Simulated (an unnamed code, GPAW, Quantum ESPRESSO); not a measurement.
# Bands by layer and vacuum level of the (100) face of CsCl-type TiAl (slab Ti3Al2)

Aim: the bands that angle-resolved photoemission would see on the (100) face of CsCl-type TiAl (slab Ti3Al2), and the vacuum level.

Main program and level: unnamed code, Quantum ESPRESSO 7.5 and GPAW 26.7.0; DFT, PBEsol, plane-wave PAW, default files, scalar-relativistic, in the first sound run; inputs show where later runs differ.

## 1. The structure

The cell holds 5 atoms: 3 Ti and 2 Al. Its edges and angles: a = 3.179 Å, b = 3.179 Å, c = 19.358 Å, α = 90.0°, β = 90.0°, γ = 90.0°. It derives from TiAl. How the cell was made: not stoichiometric; both faces alike. Regions: L1, 1 atom (1 Ti); L2, 1 atom (1 Al); L3, 1 atom (1 Ti); rest, 2 atoms (1 Al and 1 Ti). Vacuum lies along c.

## 2. Relaxing the atoms

Levels and vacuum steps follow bond lengths, so the atoms are relaxed first. 1 atoms are held to stand for the bulk.

input.yaml reads:

```yaml
crystal:
  lattice:
    - [3.179064, 0.0, 0.0]
    - [0.0, 3.179064, 0.0]
    - [0.0, 0.0, 19.358128]
  atoms:
    - { symbol: Ti, position: [1.0, 1.0, 0.664223731] }
    - { symbol: Al, position: [0.5, 0.5, 0.582111865] }
    - { symbol: Ti, position: [1.0, 1.0, 0.5] }
    - { symbol: Al, position: [0.5, 0.5, 0.417888135] }
    - { symbol: Ti, position: [1.0, 1.0, 0.335776269] }
kpoints:
  mp_grid: { grid: [10, 10, 1] }
scf:
  occupations: { method: fermi_dirac, width: 0.05 }
  n_extra_bands: 8
hamiltonian:
  xc: pbesol
  pseudopotentials: { kind: paw }
output:
  forces: true
  write_potential: true
  volumetric_format: []
relax:
  f_tol: 0.03
  max_steps: 45
  constraints: [{ sites: [2] }]
```

On the command line:

```console
dft run input.yaml --threads 8 --pin off --max-ram 14336MiB --backend cpu --events-out ev --progress --plain --runs-dir out
```

Numbers of over 12 decimals in the logs are rounded to 6 here.

What it wrote:

```text
scf.n_extra_bands = 8 over 21 filled bands (N_el = 42.0): the run solves 29 bands
Engine: dft, aarch64-unknown-linux-gnu
Pseudopotentials: kind: paw
Pseudopotential: Ti, paw, valence charge 12, recommended cutoff 420 eV (normal), Ti.paw
Pseudopotential: Al, paw, valence charge 3, recommended cutoff 420 eV (normal), Al.paw
Functional definition: PBEsol
  exchange = pbesol_x
  correlation = pbesol_c
Crystal: 5 atoms, lattice volume = 195.642 Å³
Basis set: ecut = 420 eV, 3833 PW (Γ), exchange–correlation on 48×48×270 points (8 copies of the dense FFT grid, shifted against one another)
Bands: 29, of which v1, the nominal top of the filled ones, is band 21 counted from 1 (20 counted from 0)
Symmetry: 16 space group operations
Space group: P4/mmm (ITA 123), of the structure as read, at distance tolerance 5.8e-5 Å
k-points: 21 of 100
Non-local potential: Ti, projectors of the file, l = 0: 3, l = 1: 2, l = 2: 3, l = 3: 1
Non-local potential: Al, projectors of the file, l = 0: 2, l = 1: 2, l = 2: 1
PAW form: soft (Blöchl's): semilocal exchange-correlation on the pseudo side does not see the compensation charge
PAW frozen core: Ti, regenerated for the run's functional, and the local potential with it (the file was generated under x = pbe(κ = 0.804, μ = 0.219515), c = pbe(β = 0.066725))
PAW frozen core: Al, regenerated for the run's functional, and the local potential with it (the file was generated under x = pbe(κ = 0.804, μ = 0.219515), c = pbe(β = 0.066725))
PAW one-centre angular grid: Ti, 590 points (default); XC on 64 Gauss nodes
PAW one-centre angular grid: Al, 110 points (default); XC on 64 Gauss nodes
Initial density: superposition of atomic densities (neutral atoms: chi_scale 0, normalization atom), corrected by the library's trained network
Initial wavefunctions: pseudopotential atomic-orbital guess
Functional: x = pbesol(κ = 0.804, μ = 0.123457), c = pbesol(β = 0.046)
SCF iter   1: F=—  HF=-8468.799537 eV  |F-HF|=—  |Δ(HF+E_count)|=         —  Δρ=5.50e-3  dr2=1.49e-1  ethr=1.77e-3  ⟨swp⟩=7.6  Hψ=2952  notcnv=0
preconditioner: auto → LDOS  [metal: Δε(μ)=0.006 eV  Ē_g=3.322 eV  σ=0.050 eV  W_gap=0.03  n_scr=32 (ndim 8)  ℏωp=11.3 eV  f_vac=0.459  D(μ)=10.05/eV (n_scr^D=106)  β→1.0]
SCF iter   2: F=—  HF=-8468.780388 eV  |F-HF|=—  |Δ(HF+E_count)|=   1.91e-2  Δρ=3.68e-3  dr2=2.47e-2  ethr=3.55e-4  ⟨swp⟩=2.5  Hψ=1099  notcnv=0
SCF iter   3: F=—  HF=-8468.781086 eV  |F-HF|=—  |Δ(HF+E_count)|=   6.98e-4  Δρ=1.16e-3  dr2=1.17e-2  ethr=5.87e-5  ⟨swp⟩=3.0  Hψ=1128  notcnv=0
SCF iter   4: F=—  HF=-8468.780648 eV  |F-HF|=—  |Δ(HF+E_count)|=   4.38e-4  Δρ=6.21e-4  dr2=3.19e-3  ethr=2.78e-5  ⟨swp⟩=1.3  Hψ=617  notcnv=0
SCF iter   5: F=—  HF=-8468.780505 eV  |F-HF|=—  |Δ(HF+E_count)|=   1.42e-4  Δρ=2.04e-4  dr2=2.65e-4  ethr=7.60e-6  ⟨swp⟩=1.9  Hψ=667  notcnv=0
SCF iter   6: F=—  HF=-8468.780539 eV  |F-HF|=—  |Δ(HF+E_count)|=   3.36e-5  Δρ=7.50e-5  dr2=3.96e-5  ethr=6.32e-7  ⟨swp⟩=2.0  Hψ=804  notcnv=0
SCF iter   7: F=-8468.780553 eV  HF=-8468.780552 eV  |F-HF|=1.07e-6  |Δ(HF+E_count)|=   1.32e-5  Δρ=3.38e-5  dr2=2.23e-6  ethr=5.36e-8  ⟨swp⟩=12.8  Hψ=4947  notcnv=0
SCF 1 converged in 7 iterations: F = -8468.780553 eV  dr2 = 2.23e-6
  Residual-converged pass: ⟨swp⟩=1.0  Hψ=693  notcnv=0  max |occ|·‖R‖ = 7.1e-9 eV (tolerance 1.0e-8 eV)  dr2=2.23e-6  dr2_onsite=2.16e-7  max |Δocc| = 4.6e-10
  greatest PAW one-centre occupation: 0.999 electrons in one spin orbital (limit 2), on the Ti atom at site 2 (counted from 0), in its partial waves of l = 0
relax step   1: F+E_penalty+E_count = -8468.78055324 eV  Δ(F+E_penalty+E_count) = +0.000e0 eV  max|allowed force component| = 4.161e-1 eV/Å  Δτ_max = 0.0000 Å  (7 SCF iters, dr2 threshold 2.25e-5 eV, accepted)
Initial density: handed on by an earlier stage of this run
Initial wavefunctions: those handed on with the density
SCF iter   1: F=—  HF=-8468.914013 eV  |F-HF|=—  |Δ(HF+E_count)|=         —  Δρ=1.26e-2  dr2=2.05e0  ethr=3.10e-3  ⟨swp⟩=5.5  Hψ=1961  notcnv=0
preconditioner: auto → LDOS  [metal: Δε(μ)=0.014 eV  Ē_g=3.531 eV  σ=0.050 eV  W_gap=0.07  n_scr=32 (ndim 8)  ℏωp=11.3 eV  f_vac=0.476  D(μ)=9.66/eV (n_scr^D=98)  β→1.0]
SCF iter   2: F=—  HF=-8468.812658 eV  |F-HF|=—  |Δ(HF+E_count)|=   1.01e-1  Δρ=6.25e-3  dr2=1.04e-1  ethr=3.10e-3  ⟨swp⟩=2.1  Hψ=941  notcnv=0
SCF iter   3: F=—  HF=-8468.812279 eV  |F-HF|=—  |Δ(HF+E_count)|=   3.79e-4  Δρ=2.40e-3  dr2=1.31e-2  ethr=2.48e-4  ⟨swp⟩=3.4  Hψ=1262  notcnv=0
SCF iter   4: F=—  HF=-8468.811053 eV  |F-HF|=—  |Δ(HF+E_count)|=   1.23e-3  Δρ=5.74e-4  dr2=7.33e-4  ethr=3.11e-5  ⟨swp⟩=2.6  Hψ=1047  notcnv=0
SCF iter   5: F=—  HF=-8468.811568 eV  |F-HF|=—  |Δ(HF+E_count)|=   5.14e-4  Δρ=1.92e-4  dr2=9.41e-5  ethr=1.75e-6  ⟨swp⟩=2.0  Hψ=792  notcnv=0
SCF iter   6: F=—  HF=-8468.811615 eV  |F-HF|=—  |Δ(HF+E_count)|=   4.73e-5  Δρ=8.77e-5  dr2=3.05e-5  ethr=2.24e-7  ⟨swp⟩=2.1  Hψ=863  notcnv=0
SCF iter   7: F=-8468.811616 eV  HF=-8468.811619 eV  |F-HF|=3.25e-6  |Δ(HF+E_count)|=   4.14e-6  Δρ=4.04e-5  dr2=6.32e-6  ethr=2.58e-8  ⟨swp⟩=12.6  Hψ=5313  notcnv=0
SCF 2 converged in 7 iterations: F = -8468.811616 eV  dr2 = 6.32e-6
relax step   2: F+E_penalty+E_count = -8468.81161585 eV  Δ(F+E_penalty+E_count) = -3.106e-2 eV  max|allowed force component| = 2.619e-1 eV/Å  Δτ_max = 0.1579 Å  (7 SCF iters, dr2 threshold 1.08e-5 eV, accepted)
iter 1 solved again at ethr=4.89e-4 eV; its pass at ethr=3.10e-3 eV (dr2=2.05e-1 eV) is discarded
SCF iter   1: F=—  HF=-8468.835818 eV  |F-HF|=—  |Δ(HF+E_count)|=         —  Δρ=4.00e-3  dr2=2.21e-1  ethr=4.89e-4  ⟨swp⟩=1.6  Hψ=2155  notcnv=0
preconditioner: auto → LDOS  [metal: Δε(μ)=0.022 eV  Ē_g=3.359 eV  σ=0.050 eV  W_gap=0.11  n_scr=32 (ndim 8)  ℏωp=11.3 eV  f_vac=0.467  D(μ)=9.57/eV (n_scr^D=98)  β→1.0]
SCF iter   2: F=—  HF=-8468.824774 eV  |F-HF|=—  |Δ(HF+E_count)|=   1.10e-2  Δρ=2.24e-3  dr2=2.21e-2  ethr=4.89e-4  ⟨swp⟩=2.2  Hψ=819  notcnv=0
SCF iter   3: F=—  HF=-8468.824127 eV  |F-HF|=—  |Δ(HF+E_count)|=   6.48e-4  Δρ=8.06e-4  dr2=3.15e-3  ethr=5.27e-5  ⟨swp⟩=2.7  Hψ=998  notcnv=0
SCF iter   4: F=—  HF=-8468.823952 eV  |F-HF|=—  |Δ(HF+E_count)|=   1.75e-4  Δρ=1.62e-4  dr2=1.43e-4  ethr=7.50e-6  ⟨swp⟩=2.0  Hψ=750  notcnv=0
SCF iter   5: F=—  HF=-8468.823976 eV  |F-HF|=—  |Δ(HF+E_count)|=   2.42e-5  Δρ=7.55e-5  dr2=9.68e-6  ethr=3.42e-7  ⟨swp⟩=2.0  Hψ=817  notcnv=0
SCF iter   6: F=-8468.823979 eV  HF=-8468.823981 eV  |F-HF|=2.02e-6  |Δ(HF+E_count)|=   5.34e-6  Δρ=3.71e-5  dr2=3.73e-6  ethr=1.02e-8  ⟨swp⟩=12.3  Hψ=5057  notcnv=0
SCF 3 converged in 6 iterations: F = -8468.823979 eV  dr2 = 3.73e-6
  Residual-converged pass: ⟨swp⟩=1.0  Hψ=693  notcnv=0  max |occ|·‖R‖ = 7.0e-9 eV (tolerance 1.0e-8 eV)  dr2=3.73e-6  dr2_onsite=2.36e-7  max |Δocc| = 3.1e-10
relax step   3: F+E_penalty+E_count = -8468.82397934 eV  Δ(F+E_penalty+E_count) = -1.236e-2 eV  max|allowed force component| = 1.948e-2 eV/Å  Δτ_max = 0.0514 Å  (6 SCF iters, dr2 threshold 4.29e-6 eV, accepted)
iter 1 solved again at ethr=8.73e-9 eV; its pass at ethr=3.10e-3 eV (dr2=3.67e-6 eV) is discarded
SCF iter   1: F=—  HF=-8468.823964 eV  |F-HF|=—  |Δ(HF+E_count)|=         —  Δρ=3.71e-5  dr2=3.67e-6  ethr=8.73e-9  ⟨swp⟩=1.0  Hψ=1724  notcnv=0
preconditioner: auto → LDOS  [metal: Δε(μ)=0.024 eV  Ē_g=3.381 eV  σ=0.050 eV  W_gap=0.12  n_scr=32 (ndim 8)  ℏωp=11.3 eV  f_vac=0.467  D(μ)=9.63/eV (n_scr^D=98)  β→1.0]
SCF iter   2: F=—  HF=-8468.823982 eV  |F-HF|=—  |Δ(HF+E_count)|=   1.75e-5  Δρ=2.52e-5  dr2=1.53e-6  ethr=8.73e-9  ⟨swp⟩=2.1  Hψ=875  notcnv=0
SCF iter   3: F=—  HF=-8468.823982 eV  |F-HF|=—  |Δ(HF+E_count)|=   3.31e-8  Δρ=1.12e-5  dr2=4.26e-7  ethr=3.64e-9  ⟨swp⟩=2.0  Hψ=895  notcnv=0
SCF iter   4: F=-8468.823982 eV  HF=-8468.823982 eV  |F-HF|=3.21e-8  |Δ(HF+E_count)|=   2.54e-8  Δρ=4.49e-6  dr2=3.63e-8  ethr=2.38e-10  ⟨swp⟩=9.3  Hψ=4090  notcnv=0
SCF 4 converged in 4 iterations: F = -8468.823982 eV  dr2 = 3.63e-8
relax step   4: F+E_penalty+E_count = -8468.82398192 eV  Δ(F+E_penalty+E_count) = -2.578e-6 eV  max|allowed force component| = 1.882e-2 eV/Å  Δτ_max = 0.0000 Å  (4 SCF iters, accepted)
NSCF: frozen V_eff on 21 k-points
the band table was solved once a step of the walk had ended and its energy, with any forces and stress, was formed, with the checks that follow a solve (2948 applications of the Hamiltonian). They found nothing against the state; the energy, forces and stress were not computed again (output.eigenvalues in the input reference)
WARN: The output density's exchange-correlation potential varies sharply where the density is thin. Do not read a vacuum level from v_tot or v_xc, or from such a field of the output density. On a cell that repeats whose density bears no net charge and no dipole along the vacuum's axis use v_es (v_loc + v_h of the components); under efield.dipole_correction with no amplitude use v_es + v_field, which holds any externa [...]
SCF converged after 4 iterations
Free energy (F): -8468.823982 eV
Harris-Foulkes:  -8468.823982 eV  (|F-HF|=3.21e-8)
Internal energy: -8468.745422 eV  (E = F + TS)
E sigma→0 (E₀):  -8468.784702 eV
Entropy (-TS):   -0.078560 eV (-15.712 meV/atom)
Fermi energy:    2.674098 eV
--- Per-component energies (eV) ---
  E_band       = -870.002434
  E_kinetic    = 859.731601
  E_local      = -19289.615197  (includes V_loc(G=0)·N_el)
  E_nonlocal   = 53.909310
  E_hartree    = 9222.843479
  E_xc         = -365.739890
  E_vxc        = -418.512004  (∫ρ·V_xc dr)
  E_paw        = -3978.926291  (= ΣΔE_a)
  E_vpaw       = -521.197851  (= ΣTr[D̂ρ^β])
  E_aug_tail   = 0.000343  (compensation charges beyond the density's cutoff)
  E_ewald      = 5028.594793
  E_core_change = 0.456431  (= ΣΔE_core)
  E_smearing   = -0.078560  (= −TS)
  E_closure    = 0.000000  (closes the sum)
  Σ components = -8468.823982   (vs F -8468.823982, Δ=0.00e0)
--- Forces (eV/Å), atoms counted from 1 ---
  atom   1  Ti    -0.00000000     0.00000000     0.00099177
  atom   2  Al    -0.00000000     0.00000000    -0.01881642
  atom   3  Ti    -0.00000000    -0.00000000     0.00000000
  atom   4  Al     0.00000000     0.00000000     0.01881642
  atom   5  Ti    -0.00000000     0.00000000    -0.00099177
  max |Σ_I F_I| component: 4.99e-18 eV/Å
--- Band table (eV; the first three rows and the last of 21) ---
  k-point 0: bands = [... 17 lower, 1.4300, 1.8765, 2.2060, 2.7260, 2.7266, 3.0182, 3.0182, 3.6673, ... 4 higher]
  k-point 1: bands = [... 17 lower, 1.4301, 1.8321, 2.2661, 2.5998, 2.6734, 3.0552, 3.1351, 3.6689, ... 4 higher]
  k-point 2: bands = [... 17 lower, 1.5739, 1.6102, 2.4058, 2.5364, 2.5996, 3.1544, 3.3043, 3.6079, ... 4 higher]
  k-point 20: bands = [... 17 lower, 0.2685, 0.4192, 1.7033, 3.0788, 3.3778, 3.3778, 3.8900, 3.8900, ... 4 higher]
--- Relaxed structure (4 steps of the walk, 4 accepted, 0 SCFs on fresh bases) ---
  F+E_penalty+E_count = -8468.82398192 eV   max|allowed force component| = 1.882e-2 eV/Å
  atoms:
    - { symbol: Ti, position: [1.0, 1.0, 0.658720] }
    - { symbol: Al, position: [0.5, 0.5, 0.581490] }
    - { symbol: Ti, position: [1.0, 1.0, 0.500000] }
    - { symbol: Al, position: [0.5, 0.5, 0.418510] }
    - { symbol: Ti, position: [1.0, 1.0, 0.341280] }
```

Run time: 6.8 s. Hardware: 8 threads of Arm Neoverse N1, shared host; peak memory 0.76 GiB.

Relaxation path:

| step | energy less that of the first step (eV) | largest force component (eV/Å) |
| --- | --- | --- |
| 1 | 0.0000 | 0.4161 |
| 2 | -0.0311 | 0.2619 |
| 3 | -0.0434 | 0.0195 |
| 4 | -0.0434 | 0.0188 |

The run keeps the 16 symmetry operations that it works with, so distortions that break them were not tested.

The atoms that moved most (Å):

| atom | dx | dy | dz | length |
| --- | --- | --- | --- | --- |
| Ti5 | 0.000 | 0.000 | 0.107 | 0.107 |
| Ti1 | 0.000 | 0.000 | -0.107 | 0.107 |
| Al4 | 0.000 | 0.000 | 0.012 | 0.012 |
| Al2 | 0.000 | 0.000 | -0.012 | 0.012 |

The relaxed structure:

```xyz
5
Lattice="3.1791 0.0000 0.0000 0.0000 3.1791 0.0000 0.0000 0.0000 19.3581" Properties=species:S:1:pos:R:3
Ti    3.1791    3.1791   12.7516
Al    1.5895    1.5895   11.2565
Ti    3.1791    3.1791    9.6791
Al    1.5895    1.5895    8.1016
Ti    3.1791    3.1791    6.6065
```

This step gave:

```
free energy               : -8468.8240 eV
energy at zero smearing   : -8468.7847 eV
smearing term TS          : 0.07856 eV
Fermi energy              : 2.674 eV
symmetry operations       : 16
work function, upper face : 4.073 eV
work function, lower face : 4.073 eV
```

The relaxation ends 8.7 meV an atom lower, with a largest force component of 0.019 eV/Å on the free atoms.

## 3. Layer-resolved bands, DOS and potential

This is the main run. States are solved along the surface zone's path and weighed by where they lie along the normal, since photoemission sees the top layers.

input.yaml reads:

```yaml
crystal:
  lattice:
    - [3.179064, 0.0, 0.0]
    - [0.0, 3.179064, 0.0]
    - [0.0, 0.0, 19.358128]
  atoms:
    - { symbol: Ti, position: [1.0, 1.0, 0.658719645] }
    - { symbol: Al, position: [0.5, 0.5, 0.581489569] }
    - { symbol: Ti, position: [1.0, 1.0, 0.5] }
    - { symbol: Al, position: [0.5, 0.5, 0.418510431] }
    - { symbol: Ti, position: [1.0, 1.0, 0.341280355] }
kpoints:
  mp_grid: { grid: [12, 12, 1] }
scf:
  occupations: { method: fermi_dirac, width: 0.05 }
  n_extra_bands: 8
hamiltonian:
  xc: pbesol
  pseudopotentials: { kind: paw }
output:
  forces: true
  write_potential: true
  volumetric_format: []
  efg: { contact_densities: true }
  dos:
    projected: true
    de: 0.05
    e_range: [-30, 12]
    method: { smearing: { sigma: 0.15, scheme: gaussian } }
  eigenstates:
    kpoints:
      - [0.5, 0.5, 0.0]
      - [0.475, 0.475, 0.0]
      - [0.45, 0.45, 0.0]
      - [0.425, 0.425, 0.0]
      - [0.4, 0.4, 0.0]
      - [0.375, 0.375, 0.0]
      # [... 40 more points ...]
      - [0.5, 0.42857143, 0.0]
      - [0.5, 0.46428571, 0.0]
    e_range: [-8.0, 4.0]
    unfold:
      supercell_matrix: [[1, 0, 0], [0, 1, 0], [0, 0, 1]]
      layers:
        axis: 3
        edges: [0.134649, 0.438883, 0.438983, 0.561017, 0.561117, 0.865351]
```

What it wrote:

```text
[...]
Crystal: 5 atoms, lattice volume = 195.642 Å³
Basis set: ecut = 420 eV, 3833 PW (Γ), exchange–correlation on 48×48×270 points (8 copies of the dense FFT grid, shifted against one another)
Bands: 29, of which v1, the nominal top of the filled ones, is band 21 counted from 1 (20 counted from 0)
Symmetry: 16 space group operations
[...]
k-points: 28 of 144
[...]
SCF iter   1: F=—  HF=-8468.846491 eV  |F-HF|=—  |Δ(HF+E_count)|=         —  Δρ=5.77e-3  dr2=2.93e-1  ethr=1.77e-3  ⟨swp⟩=7.6  Hψ=3962  notcnv=0
[...]
SCF iter   8: F=-8468.819756 eV  HF=-8468.819756 eV  |F-HF|=1.74e-7  |Δ(HF+E_count)|=   5.89e-7  Δρ=7.70e-6  dr2=8.11e-8  ethr=2.38e-10  ⟨swp⟩=11.0  Hψ=7019  notcnv=0
SCF 1 converged in 8 iterations: F = -8468.819756 eV  dr2 = 8.11e-8
[...]
NSCF: frozen V_eff on 48 k-points
[...]
SCF converged after 8 iterations
Free energy (F): -8468.819756 eV
[...]
Internal energy: -8468.741221 eV  (E = F + TS)
E sigma→0 (E₀):  -8468.780489 eV
Entropy (-TS):   -0.078535 eV (-15.707 meV/atom)
Fermi energy:    2.676337 eV
[...]
--- Forces (eV/Å), atoms counted from 1 ---
  atom   1  Ti     0.00000000     0.00000000     0.00343723
  atom   2  Al     0.00000000     0.00000000    -0.02479392
  atom   3  Ti     0.00000000    -0.00000000     0.00000000
  atom   4  Al     0.00000000     0.00000000     0.02479392
  atom   5  Ti     0.00000000     0.00000000    -0.00343723
  max |Σ_I F_I| component: 1.30e-18 eV/Å
--- PAW observables at the nuclei: V_zz in 10²¹ V/m², potentials from the cell's mean, atoms counted from 1 ---
  atom   1  Ti V_zz =    +3.562118   η = 0.0000   by run symmetry: allowed
            electrostatic potential = -2519.727219 V   contact ρ = 56638.335643 e/Å³
  atom   2  Al V_zz =    -0.984791   η = 0.0000   by run symmetry: allowed
            electrostatic potential = -1224.012051 V   contact ρ = 10044.813301 e/Å³
  atom   3  Ti V_zz =    -0.979830   η = 0.0000   by run symmetry: allowed
            electrostatic potential = -2520.247005 V   contact ρ = 56639.111451 e/Å³
  atom   4  Al V_zz =    -0.984791   η = 0.0000   by run symmetry: allowed
            electrostatic potential = -1224.012051 V   contact ρ = 10044.813301 e/Å³
  atom   5  Ti V_zz =    +3.562118   η = 0.0000   by run symmetry: allowed
            electrostatic potential = -2519.727219 V   contact ρ = 56638.335643 e/Å³
--- Band table (eV; the first three rows and the last of 28) ---
  k-point 0: bands = [... 17 lower, 1.4188, 1.8678, 2.1962, 2.7276, 2.7279, 3.0118, 3.0118, 3.6622, ... 4 higher]
  k-point 1: bands = [... 17 lower, 1.4054, 1.8407, 2.2386, 2.6269, 2.6891, 3.0378, 3.1014, 3.6639, ... 4 higher]
  k-point 2: bands = [... 17 lower, 1.5328, 1.6751, 2.3468, 2.5272, 2.6124, 3.1098, 3.2583, 3.6404, ... 4 higher]
  k-point 27: bands = [... 17 lower, 0.2576, 0.4080, 1.6989, 3.0753, 3.3728, 3.3728, 3.8841, 3.8841, ... 4 higher]
```

Wall time 6.1 s (8 threads); peak memory 0.82 GiB.

Reading the cycles: dr2 is the Hartree energy of the density residual (eV), the measure of convergence; HF is the Harris–Foulkes estimate of the energy, which meets the free energy F at convergence.

This step gave:

* free energy: -8468.8198 eV
* energy at zero smearing: -8468.7805 eV
* smearing term TS: 0.07853 eV
* Fermi energy: 2.676 eV
* zero of energy: Fermi level
* share of occupied states in no projected shell: 0.0173 of the occupied states in the window
* DOS at the Fermi level: 9.494 states/eV/cell
* work function, upper face: 4.079 eV
* work function, lower face: 4.079 eV

(Continued in part 2 of 6.)

[Logs are printed without paths, hosts, clocks, repeated set-up lines and the standing remarks that a program may print on its own settings, such as how far it seeks lower states.]

[Hosts, paths, dates, database ids (printed as entryN), source tags and the programs' standing remarks are cut or masked in the printed files.]

[Maps of the electrostatic potential energy from the unnamed code leave out the sawtooth potential of an applied field or a dipole correction, so their vacuum need not be flat; work functions include it.]
